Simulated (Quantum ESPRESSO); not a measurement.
# LiCl (Fm-3m): a volume series of phonon spectra, part 3 of 8

Wanted: mode Grüneisen parameters of LiCl and a free-energy fit over volumes.

What experiment has found for this phase:
- volume expansion coefficient 131.4 1e-6/K and heat capacity C_P per formula unit 48.1 J/mol/K near room temperature (given in “High-Throughput Prediction of Finite-Temperature Properties using the Quasi-Harmonic Approximation”, 2016, arXiv:1603.06924)
- volume expansion coefficient 131.1 1e-6/K near room temperature (given in “Descriptors for thermal expansion in solids”, 2017, arXiv:1701.03966)

Quantum ESPRESSO 7.5; DFT LDA, scalar-relativistic, plane waves, GBRV ultrasoft pseudopotentials.

So far. Step 2 (Probe on a coarse mesh): The start is under -3.3 GPa at this level and looks like an insulator or semiconductor on this mesh. Step 3 (Relaxation): After the last step pw.x solved the final cell once more on a basis chosen for it, which moves the energy without moving the atoms.

The database entry behind the starting cell differs from later determinations by our own check (0.1 to 0.3 % short, probably kX units), so it need not match the best structure at ambient conditions.

### Step 4. Self-consistent run

A tight ground state at this cell gives the energy of this member; its pressure is the stress at this cutoff, which can carry an offset from the finite basis.

The input, scf.in:

```
&CONTROL
  calculation = 'scf'
  prefix      = 'x'
  outdir      = './tmp'
  pseudo_dir  = './pseudo'
  tprnfor     = .true.
  tstress     = .true.
/
&SYSTEM
  ibrav       = 0
  nat         = 2
  ntyp        = 2
  ecutwfc     = 45.0
  ecutrho     = 270.0
  occupations = 'fixed'
  nbnd        = 7
/
&ELECTRONS
  conv_thr         = 1.0d-12
  mixing_beta      = 0.7
  electron_maxstep = 100
/
ATOMIC_SPECIES
 Li      6.9400  Li.upf
 Cl     35.4500  Cl.upf
CELL_PARAMETERS angstrom
     0.000000000    2.481869902    2.481869902
     2.481869902    0.000000000    2.481869902
     2.481869902    2.481869902    0.000000000
ATOMIC_POSITIONS crystal
 Li     0.000000000   0.000000000   0.000000000
 Cl     0.500000000   0.500000000   0.500000000
K_POINTS automatic
 8 8 8 0 0 0
```

Started as:

```console
$ OMP_NUM_THREADS=1 mpirun -n 8 pw.x -nk 8 -in scf.in > scf.out
```

The log of the run:

```text
[banner, memory and clock lines left out]
Program PWSCF v.7.5

     Message from routine setup:
     using ibrav=0 with symmetry is DISCOURAGED, use correct ibrav instead

     G-vector sticks info

     bravais-lattice index     =            0
     lattice parameter (alat)  =       6.6327  a.u.
     unit-cell volume          =     206.3306 (a.u.)^3
     number of atoms/cell      =            2
     number of atomic types    =            2
     number of electrons       =        10.00
     number of Kohn-Sham states=            7
     kinetic-energy cutoff     =      45.0000  Ry
     charge density cutoff     =     270.0000  Ry
     scf convergence threshold =      1.0E-12
     mixing beta               =       0.7000
     number of iterations used =            8  plain     mixing
     Exchange-correlation=  SLA  PZ   NOGX NOGC
                           (   1   1   0   0   0   0   0)

     celldm(1)=   6.632739  celldm(2)=   0.000000  celldm(3)=   0.000000
     celldm(4)=   0.000000  celldm(5)=   0.000000  celldm(6)=   0.000000

     crystal axes: (cart. coord. in units of alat)
               a(1) = (   0.000000   0.707107   0.707107 )
               a(2) = (   0.707107   0.000000   0.707107 )
               a(3) = (   0.707107   0.707107   0.000000 )

     reciprocal axes: (cart. coord. in units 2 pi/alat)
               b(1) = ( -0.707107  0.707107  0.707107 )
               b(2) = (  0.707107 -0.707107  0.707107 )
               b(3) = (  0.707107  0.707107 -0.707107 )

     PseudoPot. # 1 for Li read from file:
     ./pseudo/Li.upf
     Pseudo is Ultrasoft, Zval =  3.0
     Using radial grid of  751 points,  5 beta functions with:
                l(1) =   0
                l(2) =   0
                l(3) =   0
                l(4) =   1
                l(5) =   1
     Q(r) pseudized with 10 coefficients,  rinner =    1.150   1.150   1.150

     PseudoPot. # 2 for Cl read from file:
     ./pseudo/Cl.upf
     Pseudo is Ultrasoft + core correction, Zval =  7.0
     Using radial grid of  909 points,  6 beta functions with:
                l(1) =   0
                l(2) =   0
                l(3) =   1
                l(4) =   1
                l(5) =   2
                l(6) =   2
     Q(r) pseudized with  8 coefficients,  rinner =    1.300   1.300   1.300
                                                       1.300   1.300

     atomic species   valence    mass     pseudopotential
     Li                3.00     6.94000     Li( 1.00)
     Cl                7.00    35.45000     Cl( 1.00)

     48 Sym. Ops., with inversion, found

   Cartesian axes

     site n.     atom                  positions (alat units)
         1        Li     tau(   1) = (   0.0000000   0.0000000   0.0000000  )
         2        Cl     tau(   2) = (   0.7071068   0.7071068   0.7071068  )

     number of k points=    29
                       cart. coord. in units 2pi/alat
        k(    1) = (   0.0000000   0.0000000   0.0000000), wk =   0.0039062
        k(    2) = (   0.0883883   0.0883883  -0.0883883), wk =   0.0312500
        k(    3) = (   0.1767767   0.1767767  -0.1767767), wk =   0.0312500
        k(    4) = (   0.2651650   0.2651650  -0.2651650), wk =   0.0312500
        k(    5) = (  -0.3535534  -0.3535534   0.3535534), wk =   0.0156250
        k(    6) = (   0.1767767   0.0000000   0.0000000), wk =   0.0234375
        k(    7) = (   0.2651650   0.0883883  -0.0883883), wk =   0.0937500
        k(    8) = (   0.3535534   0.1767767  -0.1767767), wk =   0.0937500
        k(    9) = (  -0.2651650  -0.4419417   0.4419417), wk =   0.0937500
        k(   10) = (  -0.1767767  -0.3535534   0.3535534), wk =   0.0937500
        k(   11) = (  -0.0883883  -0.2651650   0.2651650), wk =   0.0937500
        k(   12) = (   0.0000000  -0.1767767   0.1767767), wk =   0.0468750
        k(   13) = (   0.3535534   0.0000000   0.0000000), wk =   0.0234375
        k(   14) = (   0.4419417   0.0883883  -0.0883883), wk =   0.0937500
        k(   15) = (  -0.1767767  -0.5303301   0.5303301), wk =   0.0937500
        k(   16) = (  -0.0883883  -0.4419417   0.4419417), wk =   0.0937500
[...]
k(   22) = (   0.3535534   0.1767767   0.0000000), wk =   0.0937500
        k(   23) = (  -0.2651650  -0.4419417   0.6187184), wk =   0.1875000
        k(   24) = (  -0.1767767  -0.3535534   0.5303301), wk =   0.0937500
        k(   25) = (  -0.1767767  -0.5303301   0.7071068), wk =   0.0937500
        k(   26) = (  -0.0883883  -0.4419417   0.6187184), wk =   0.1875000
        k(   27) = (   0.0000000  -0.3535534   0.5303301), wk =   0.0937500
        k(   28) = (  -0.7071068   0.1767767  -0.0000000), wk =   0.0468750
        k(   29) = (  -0.7071068   0.3535534   0.0000000), wk =   0.0234375

     Dense  grid:    15473 G-vectors     FFT dimensions: (  36,  36,  36)

     Smooth grid:     8393 G-vectors     FFT dimensions: (  30,  30,  30)

     Initial potential from superposition of free atoms

     starting charge       9.5492, renormalised to      10.0000

     negative rho (up, down):  1.536E-02 0.000E+00
     Starting wfcs are    9 randomized atomic wfcs

     per-process dynamical memory:    17.5 Mb

     Self-consistent Calculation

     iteration #  1     ecut=    45.00 Ry     beta= 0.70
     Davidson diagonalization with overlap
     ethr =  1.00E-02,  avg # of iterations =  4.0

     Threshold (ethr) on eigenvalues was too large:
     Diagonalizing with lowered threshold

     Davidson diagonalization with overlap
     ethr =  1.69E-04,  avg # of iterations =  3.7

     negative rho (up, down):  1.433E-02 0.000E+00

     total energy              =     -47.85854335 Ry
     estimated scf accuracy    <       0.01874573 Ry

     iteration #  2     ecut=    45.00 Ry     beta= 0.70
     Davidson diagonalization with overlap
     ethr =  1.87E-04,  avg # of iterations =  1.8

     negative rho (up, down):  1.421E-02 0.000E+00

     total energy              =     -47.85971260 Ry
     estimated scf accuracy    <       0.00084014 Ry

     iteration #  3     ecut=    45.00 Ry     beta= 0.70
     Davidson diagonalization with overlap
     ethr =  8.40E-06,  avg # of iterations =  6.8

     negative rho (up, down):  1.419E-02 0.000E+00

     total energy              =     -47.86000050 Ry
     estimated scf accuracy    <       0.00002429 Ry

     iteration #  4     ecut=    45.00 Ry     beta= 0.70
     Davidson diagonalization with overlap
     ethr =  2.43E-07,  avg # of iterations =  5.4

     negative rho (up, down):  1.417E-02 0.000E+00

     total energy              =     -47.86002301 Ry
     estimated scf accuracy    <       0.00000146 Ry

     iteration #  5     ecut=    45.00 Ry     beta= 0.70
     Davidson diagonalization with overlap
     ethr =  1.46E-08,  avg # of iterations =  4.7

     negative rho (up, down):  1.417E-02 0.000E+00

     total energy              =     -47.86002394 Ry
     estimated scf accuracy    <       0.00000007 Ry

     iteration #  6     ecut=    45.00 Ry     beta= 0.70
     Davidson diagonalization with overlap
     ethr =  6.70E-10,  avg # of iterations =  4.6

     negative rho (up, down):  1.416E-02 0.000E+00

     total energy              =     -47.86002400 Ry
     estimated scf accuracy    <          3.3E-10 Ry

     iteration #  7     ecut=    45.00 Ry     beta= 0.70
     Davidson diagonalization with overlap
     ethr =  3.35E-12,  avg # of iterations =  7.9

     negative rho (up, down):  1.416E-02 0.000E+00

     total energy              =     -47.86002400 Ry
     estimated scf accuracy    <          2.6E-11 Ry

     iteration #  8     ecut=    45.00 Ry     beta= 0.70
     Davidson diagonalization with overlap
     ethr =  2.58E-13,  avg # of iterations =  3.1

     negative rho (up, down):  1.416E-02 0.000E+00

     total energy              =     -47.86002400 Ry
     estimated scf accuracy    <          1.8E-12 Ry

     iteration #  9     ecut=    45.00 Ry     beta= 0.70
     Davidson diagonalization with overlap
     ethr =  1.00E-13,  avg # of iterations =  1.1

     negative rho (up, down):  1.416E-02 0.000E+00

     End of self-consistent calculation

          k = 0.0000 0.0000 0.0000 (  1067 PWs)   bands (ev):

   -39.9346 -11.3608   2.3610   2.3610   2.3610   8.9569  13.9998

          k = 0.0884 0.0884-0.0884 (  1034 PWs)   bands (ev):

   -39.9338 -11.2667   1.7391   2.3113   2.3113   9.4176  13.2823

          k = 0.1768 0.1768-0.1768 (  1053 PWs)   bands (ev):

   -39.9319 -11.0240   0.5010   2.1989   2.1989   9.5897  12.7922

          k = 0.2652 0.2652-0.2652 (  1050 PWs)   bands (ev):

   -39.9299 -10.7546  -0.5508   2.0964   2.0964   9.0893  11.8474

          k =-0.3536-0.3536 0.3536 (  1056 PWs)   bands (ev):

   -39.9291 -10.6334  -0.9575   2.0566   2.0566   8.8492  11.5193

          k = 0.1768 0.0000 0.0000 (  1038 PWs)   bands (ev):

   -39.9335 -11.2340   1.8157   2.1341   2.1341   9.7131  13.6730

          k = 0.2652 0.0884-0.0884 (  1046 PWs)   bands (ev):

   -39.9320 -11.0367   0.8464   1.9379   2.0199  10.3123  12.3308

          k = 0.3536 0.1768-0.1768 (  1047 PWs)   bands (ev):

   -39.9301 -10.7679  -0.2245   1.7948   1.8355   9.9457  11.6401

          k =-0.2652-0.4419 0.4419 (  1051 PWs)   bands (ev):

   -39.9289 -10.5884  -0.8179   1.5537   1.8770   9.5531  11.4577

          k =-0.1768-0.3536 0.3536 (  1054 PWs)   bands (ev):

   -39.9292 -10.6309  -0.6735   1.4385   2.0391   9.5952  11.8662

          k =-0.0884-0.2652 0.2652 (  1049 PWs)   bands (ev):

   -39.9307 -10.8620   0.1310   1.5266   2.2368  10.0009  12.2994

          k = 0.0000-0.1768 0.1768 (  1049 PWs)   bands (ev):

   -39.9326 -11.1212   1.1447   1.8674   2.3541   9.9607  12.6021

          k = 0.3536 0.0000 0.0000 (  1062 PWs)   bands (ev):

   -39.9310 -10.8939   0.5890   1.6359   1.6359  11.2119  11.9778

          k = 0.4419 0.0884-0.0884 (  1048 PWs)   bands (ev):

   -39.9295 -10.6626  -0.1467   1.2955   1.4602  10.7516  11.4020

          k =-0.1768-0.5303 0.5303 (  1053 PWs)   bands (ev):

   -39.9283 -10.4744  -0.6027   0.7832   1.4896  10.3064  11.9227

          k =-0.0884-0.4419 0.4419 (  1058 PWs)   bands (ev):

   -39.9282 -10.4596  -0.5022   0.3945   1.7117  10.2146  12.4011

          k = 0.0000-0.3536 0.3536 (  1049 PWs)   bands (ev):

[...]
k = 0.5303-0.0000 0.0000 (  1042 PWs)   bands (ev):

[...]
k =-0.0884-0.6187 0.6187 (  1048 PWs)   bands (ev):

[...]
k = 0.0000-0.5303 0.5303 (  1063 PWs)   bands (ev):

[...]
k =-0.7071 0.0000 0.0000 (  1034 PWs)   bands (ev):

[...]
k = 0.3536 0.1768 0.0000 (  1046 PWs)   bands (ev):

   -39.9305 -10.8206   0.2611   1.2939   1.9515  10.9760  11.8086

          k =-0.2652-0.4419 0.6187 (  1049 PWs)   bands (ev):

   -39.9289 -10.5841  -0.3790   0.8764   1.7631  10.6631  11.5300

          k =-0.1768-0.3536 0.5303 (  1058 PWs)   bands (ev):

   -39.9283 -10.4790  -0.6658   0.7635   1.6573  10.4295  11.4954

          k =-0.1768-0.5303 0.7071 (  1051 PWs)   bands (ev):

   -39.9284 -10.4699  -0.5264   0.7950   1.3172  10.8915  11.2142

          k =-0.0884-0.4419 0.6187 (  1056 PWs)   bands (ev):

   -39.9277 -10.3608  -0.5359   0.2446   1.2740  10.8526  12.2343

          k = 0.0000-0.3536 0.5303 (  1054 PWs)   bands (ev):

   -39.9280 -10.4112  -0.2417   0.0028   1.4795  10.9471  12.2158

          k =-0.7071 0.1768-0.0000 (  1058 PWs)   bands (ev):

   -39.9275 -10.3054  -0.8760   0.6053   1.0588  10.6540  10.9584

          k =-0.7071 0.3536 0.0000 (  1048 PWs)   bands (ev):

   -39.9275 -10.3125  -0.2161  -0.2161   1.0949  11.9963  12.3671

     highest occupied, lowest unoccupied level (ev):     2.3610    8.8492

!    total energy              =     -47.86002400 Ry
     estimated scf accuracy    <          7.3E-15 Ry

     The total energy is the sum of the following terms:
     one-electron contribution =      -8.96088889 Ry
     hartree contribution      =       7.05477746 Ry
     xc contribution           =     -12.72500354 Ry
     ewald contribution        =     -33.22890903 Ry

     convergence has been achieved in   9 iterations

     negative rho (up, down):  1.416E-02 0.000E+00

     Forces acting on atoms (cartesian axes, Ry/au):

     atom    1 type  1   force =    -0.00000000   -0.00000000    0.00000000
     atom    2 type  2   force =     0.00000000    0.00000000   -0.00000000

     Total force =     0.000000     Total SCF correction =     0.000000

     Computing stress (Cartesian axis) and pressure

     negative rho (up, down):  1.416E-02 0.000E+00
          total   stress  (Ry/bohr**3)                   (kbar)     P=        0.04
   0.00000027  -0.00000000  -0.00000000            0.04       -0.00       -0.00
  -0.00000000   0.00000027  -0.00000000           -0.00        0.04       -0.00
  -0.00000000  -0.00000000   0.00000027           -0.00       -0.00        0.04

     XML data file, charge density, pseudopotentials, collected wavefunctions
```

Elapsed: 2.9 s, on 8 MPI ranks of Intel Xeon at 2.70GHz, shared host; 21 s of CPU time.

On a basis chosen for the relaxed cell the pressure is 0.004 GPa, small enough for phonons.

(Continued in part 4 of 8.)

[Logs are printed without paths, hosts, clocks, repeated set-up lines and the standing remarks that a program may print on its own settings, such as how far it seeks lower states.]

[Hosts, paths, dates, database ids (printed as entryN), source tags and the programs' standing remarks are cut or masked in the printed files.]

[A step with changed settings may run another functional than the one named; its input shows which.]

[Of the runs on displaced cells, only some may be shown.]
